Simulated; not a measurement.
Entries from a set of simulations; values are calculated unless marked as measured.

```json
{"subject": "Quasiparticle gap of HfNCl (layers cut from the bulk crystal)", "lattice_ang": [[3.5746, 0.0, -0.0], [-1.7873, 3.0957, 0.0], [0.0, 0.0, 35.7]], "atoms": [["Cl", 0.6086, 0.3914, 0.4126], ["Hf", 0.9419, 0.0581, 0.4634], ["N", 0.2753, 0.7247, 0.4759], ["N", 0.9419, 0.0581, 0.5241], ["Hf", 0.2753, 0.7247, 0.5366], ["Cl", 0.6086, 0.3914, 0.5874]], "method": "G0W0 on HSE06, plane waves, PAW; PAW set soft_1 (and 1 further level or step)", "program": "unnamed code", "settings_of_one_run": "cutoff 420 eV, 6×6×1 k-mesh, PAW set soft 1, empty bands 218, screening cutoff 39 eV, screening contour deformation, QP bands (v2, c2)", "cost": "2 runs, 7.8 min in all on 4 threads of Arm Neoverse V2, shared host (the runs of this entry)", "notes": "In doubt: masses and optical values from hybrid runs of this build are listed as unsure (in some of the runs), which bears on the screening that GW takes from such a start. Values taken over the cell’s volume include its vacuum. The structure was relaxed with PBE-D3(BJ). Limits: coarse mesh for a sheet; no spin-orbit coupling. Bands and cutoff are finite, so the gap is not at the basis limit. The miss can reach some tenths of an eV and take either sign; the mesh is an error of its own. Mesh or cutoff lie under what a gap needs, so these runs test behaviour and cost; their gaps are not to be quoted. The mesh in the plane is coarse for a sheet; gap and any exciton binding can still move on denser ones.", "results": {"hse06_gap": "3.38 eV, indirect", "g0w0_gap_on_the_mesh": "4.19 eV, from k = Γ to k = (0.333, 0.333, 0.000)", "gw_settings": "6×6×1 mesh, 218 empty bands, screening to 39 eV, PAW set soft_1 files", "known_limits": "not at the basis limit; coarse mesh for a sheet; no spin-orbit coupling"}}
```

[Paths, hosts, dates, memory and timing lines, banners, echoed tables and standing remarks are left out of the program output.]

[Logs are printed without paths, hosts, clocks, repeated set-up lines and the standing remarks that a program may print on its own settings, such as how far it seeks lower states.]

[Runs of the session that timed out or met a known fault of the program may be left out.]

[Cells called generated may have been cut or substituted from an entry of the Crystallography Open Database or the Materials Project.]

[Hosts, paths, dates, database ids (printed as entryN), source tags and the programs' standing remarks are cut or masked in the printed files.]
